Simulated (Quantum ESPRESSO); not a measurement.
**Germanium (Fd-3m): mode Grüneisen parameters from a pressure series**

Aim: pressure coefficients and Grüneisen parameters of the optical modes of Germanium (Fd-3m).

Method: DFT LDA, scalar-relativistic, plane waves, PseudoDojo norm-conserving pseudopotentials, in Quantum ESPRESSO 7.5.

## (1) The relaxed structure

Symmetry: Fd-3m, No. 227, cubic system. The conventional cell has a = 5.620 Å, b = 5.620 Å, c = 5.620 Å, α = 90.00°, β = 90.00°, γ = 90.00°. Ge has 4 Ge at 2.43 Å nearest.

Coordinates:

```cif
data_structure
_symmetry_space_group_name_H-M 'P 1'
_symmetry_Int_Tables_number 1
_cell_length_a 3.9740
_cell_length_b 3.9740
_cell_length_c 3.9740
_cell_angle_alpha 60.000
_cell_angle_beta 60.000
_cell_angle_gamma 60.000
_cell_volume 44.38
loop_
_atom_site_label
_atom_site_type_symbol
_atom_site_fract_x
_atom_site_fract_y
_atom_site_fract_z
_atom_site_occupancy
Ge1 Ge 0.50000 0.50000 0.50000 1
Ge2 Ge 0.25000 0.25000 0.25000 1
```

This is the cell after its relaxation at this level of theory, not the database cell from which that began.

## (2) Runs at several pressures

At each target pressure cell and atoms are relaxed, then the response at Γ is solved (no LO-TO term, no sum rule). Modes are followed by their symmetry labels, the optical ones numbered from below. Cutoff 86 Ry, k mesh 8×8×8 with shifts. The relaxations use a cutoff a fifth higher.

From the response at 20 GPa:

Output:

```text
[banners, grids, parts of the stress and lines that vanish by symmetry left out]
Program PHONON v.7.5
     Reading xml data from directory:

[...]
Exchange-correlation= PW
                           (   1   4   0   0   0   0   0)
[...]
kinetic-energy cut-off    =      86.0000  Ry
     charge density cut-off    =     344.0000  Ry
     convergence threshold     =      1.0E-18
[...]
Exchange-correlation= PW
                           (   1   4   0   0   0   0   0)
[...]
q = (   0.0000000   0.0000000   0.0000000 )
     49 Sym.Ops. (with q -> -q+G )
     G cutoff =  871.2968  (  26813 G-vectors)     FFT grid: ( 48, 48, 48)
     number of k points=    60
[...]
Mode symmetry, O_h (m-3m)  point group:
[...]
Dielectric constant
[...]
End of electric fields calculation
          Dielectric constant in cartesian axis
          (      14.890372108      -0.000000000      -0.000000000 )
          (      -0.000000000      14.890372108       0.000000000 )
          (      -0.000000000       0.000000000      14.890372108 )
          Effective charges (d Force / dE) in cartesian axis without acoustic sum rule applied (asr)
           atom    1  Ge    Mean Z*:       -0.00375
      Ex  (       -0.00375       -0.00000       -0.00000 )
      Ey  (       -0.00000       -0.00375        0.00000 )
      Ez  (        0.00000        0.00000       -0.00375 )
           atom    2  Ge    Mean Z*:       -0.00375
      Ex  (       -0.00375        0.00000       -0.00000 )
      Ey  (        0.00000       -0.00375       -0.00000 )
      Ez  (        0.00000       -0.00000       -0.00375 )
          Effective charges Sum: Mean:       -0.00750
[...]
Effective charges (d Force / dE) in cartesian axis with asr applied:
           atom    1  Ge    Mean Z*:       -0.00000
[...]
atom    2  Ge    Mean Z*:        0.00000
[...]
Representation #   1 modes #   1   2   3
[...]
End of self-consistent calculation
     Convergence has been achieved
     Representation #   2 modes #   4   5   6
[...]
End of self-consistent calculation
     Convergence has been achieved
[...]
Dielectric constant in cartesian axis
          (      14.890372108      -0.000000000      -0.000000000 )
          (      -0.000000000      14.890372108       0.000000000 )
          (      -0.000000000       0.000000000      14.890372108 )
          Effective charges (d Force / dE) in cartesian axis without acoustic sum rule applied (asr)
           atom    1  Ge    Mean Z*:       -0.00375
      Ex  (       -0.00375       -0.00000       -0.00000 )
      Ey  (       -0.00000       -0.00375        0.00000 )
      Ez  (        0.00000        0.00000       -0.00375 )
           atom    2  Ge    Mean Z*:       -0.00375
      Ex  (       -0.00375        0.00000       -0.00000 )
      Ey  (        0.00000       -0.00375       -0.00000 )
      Ez  (        0.00000       -0.00000       -0.00375 )
          Effective charges Sum: Mean:       -0.00750
[...]
Effective charges (d Force / dE) in cartesian axis with asr applied:
           atom    1  Ge    Mean Z*:       -0.00000
[...]
atom    2  Ge    Mean Z*:        0.00000
[...]
q = (    0.000000000   0.000000000   0.000000000 )
[...]
freq (    1) =       0.064892 [THz] =       2.164550 [cm-1]
     freq (    2) =       0.064892 [THz] =       2.164550 [cm-1]
     freq (    3) =       0.064892 [THz] =       2.164550 [cm-1]
     freq (    4) =      10.671074 [THz] =     355.948731 [cm-1]
     freq (    5) =      10.671074 [THz] =     355.948731 [cm-1]
     freq (    6) =      10.671074 [THz] =     355.948731 [cm-1]
[...]
Mode symmetry, O_h (m-3m)  point group:
     freq (   1-   3) =          2.2  [cm-1]   --> T_1u G_15  G_4- I
     freq (   4-   6) =        355.9  [cm-1]   --> T_2g G_25' G_5+ R

   JOB DONE.
```

The run near 12.0 GPa is held back.

| pressure (GPa) | volume (Å³/atom) | T2g (cm⁻¹) |
| --- | --- | --- |
| -4.00 | 23.666 | 274.25 |
| -0.01 | 22.189 | 294.54 |
| 3.99 | 21.124 | 310.45 |
| 7.99 | 20.291 | 323.84 |
| 11.99 | 19.606 | ? |
| 15.99 | 19.025 | 346.22 |
| 19.99 | 18.521 | 355.95 |

## (3) The fit

With u = ln(V/V₀), counted from the first relaxed cell, a cubic through P(u) has the slope −B at u = 0, which gives B = 72 GPa. Polynomials ln ω = ln ω₀ − γ u + c u² + d u³ through the other rows give γ, and the pressure coefficient is dω/dP = γ ω₀ / B. The held-back run has u = -0.1237.

| mode | ω₀ (cm⁻¹) | γ | c | d | dω/dP (cm⁻¹/GPa) | secant from -4 to 4 GPa | predicted at 12.0 GPa |
| --- | --- | --- | --- | --- | --- | --- | --- |
| T2g | 294.5 | 1.084 | -0.31 | -0.6 | 4.42 | 4.53 | 335.6 |

## (4) The run that was held back

Output:

```text
[banners, grids, parts of the stress and lines that vanish by symmetry left out]
[banner, memory and clock lines left out]
Program PHONON v.7.5

[...]
Exchange-correlation= PW
                           (   1   4   0   0   0   0   0)
[...]
kinetic-energy cut-off    =      86.0000  Ry
     charge density cut-off    =     344.0000  Ry
     convergence threshold     =      1.0E-18
[...]
Exchange-correlation= PW
                           (   1   4   0   0   0   0   0)
[...]
q = (   0.0000000   0.0000000   0.0000000 )
     49 Sym.Ops. (with q -> -q+G )
     G cutoff =  905.0118  (  28571 G-vectors)     FFT grid: ( 48, 48, 48)
     number of k points=    60
[...]
Mode symmetry, O_h (m-3m)  point group:
[...]
Dielectric constant
[...]
End of electric fields calculation
          Dielectric constant in cartesian axis
          (      16.130499607      -0.000000000       0.000000000 )
          (      -0.000000000      16.130499607      -0.000000000 )
          (       0.000000000      -0.000000000      16.130499607 )
          Effective charges (d Force / dE) in cartesian axis without acoustic sum rule applied (asr)
           atom    1  Ge    Mean Z*:       -0.00579
      Ex  (       -0.00579       -0.00000       -0.00000 )
      Ey  (       -0.00000       -0.00579        0.00000 )
      Ez  (       -0.00000        0.00000       -0.00579 )
           atom    2  Ge    Mean Z*:       -0.00579
      Ex  (       -0.00579        0.00000        0.00000 )
      Ey  (       -0.00000       -0.00579        0.00000 )
      Ez  (        0.00000        0.00000       -0.00579 )
[...]
Representation #   1 modes #   1   2   3
[...]
End of self-consistent calculation
     Convergence has been achieved
     Representation #   2 modes #   4   5   6
[...]
End of self-consistent calculation
     Convergence has been achieved
[...]
Dielectric constant in cartesian axis
          (      16.130499607      -0.000000000       0.000000000 )
          (      -0.000000000      16.130499607      -0.000000000 )
          (       0.000000000      -0.000000000      16.130499607 )
          Effective charges (d Force / dE) in cartesian axis without acoustic sum rule applied (asr)
           atom    1  Ge    Mean Z*:       -0.00579
      Ex  (       -0.00579       -0.00000       -0.00000 )
      Ey  (       -0.00000       -0.00579        0.00000 )
      Ez  (       -0.00000        0.00000       -0.00579 )
           atom    2  Ge    Mean Z*:       -0.00579
      Ex  (       -0.00579        0.00000        0.00000 )
      Ey  (       -0.00000       -0.00579        0.00000 )
      Ez  (        0.00000        0.00000       -0.00579 )
          Effective charges Sum: Mean:       -0.01158
[...]
Effective charges (d Force / dE) in cartesian axis with asr applied:
           atom    1  Ge    Mean Z*:       -0.00000
[...]
atom    2  Ge    Mean Z*:        0.00000
[...]
q = (    0.000000000   0.000000000   0.000000000 )
[...]
freq (    1) =      -0.076706 [THz] =      -2.558632 [cm-1]
     freq (    2) =      -0.076706 [THz] =      -2.558632 [cm-1]
     freq (    3) =      -0.076706 [THz] =      -2.558632 [cm-1]
     freq (    4) =      10.060798 [THz] =     335.592111 [cm-1]
     freq (    5) =      10.060798 [THz] =     335.592111 [cm-1]
     freq (    6) =      10.060798 [THz] =     335.592111 [cm-1]
[...]
Mode symmetry, O_h (m-3m)  point group:
     freq (   1-   3) =         -2.6  [cm-1]   --> T_1u G_15  G_4- I
     freq (   4-   6) =        335.6  [cm-1]   --> T_2g G_25' G_5+ R
```

It gives 335.59 (T2g) cm⁻¹; the miss is 0.02 cm⁻¹.

## (5) Outcome

| Quantity | Value |
| --- | --- |
| pressure coefficient of T2g | 4.42 cm⁻¹/GPa |
| bulk modulus | 72.2 GPa |

The T2g mode of Germanium (Fd-3m) shifts by 4.4 cm⁻¹ a GPa at zero pressure. These are harmonic values at zero temperature for the structure held in this symmetry; a run at Γ can't show instabilities elsewhere in the zone, and a change of phase was not looked for.

Measured cost of this study's runs, whether or not they are used above (LDA, Ge, 2 atoms, k-mesh 8×8×8, cutoff 86 Ry), all on 4 MPI ranks of Arm Neoverse V2, shared host:

| program | run | runs | wall time |
| --- | --- | --- | --- |
| Quantum ESPRESSO's pw.x | SCF | 7 | 16 to 18 s each |
| Quantum ESPRESSO's ph.x | phonons by linear response | 7 | 7.4 to 9.1 min each |

Each time is that of one step. Some steps read the files of earlier runs, which need not all be listed here.

[Host names and launcher messages were left out of these logs when they were recorded.]

[Logs are printed without paths, hosts, clocks, repeated set-up lines and the standing remarks that a program may print on its own settings, such as how far it seeks lower states.]

[Hosts, paths, dates, database ids (printed as entryN), source tags and the programs' standing remarks are cut or masked in the printed files.]
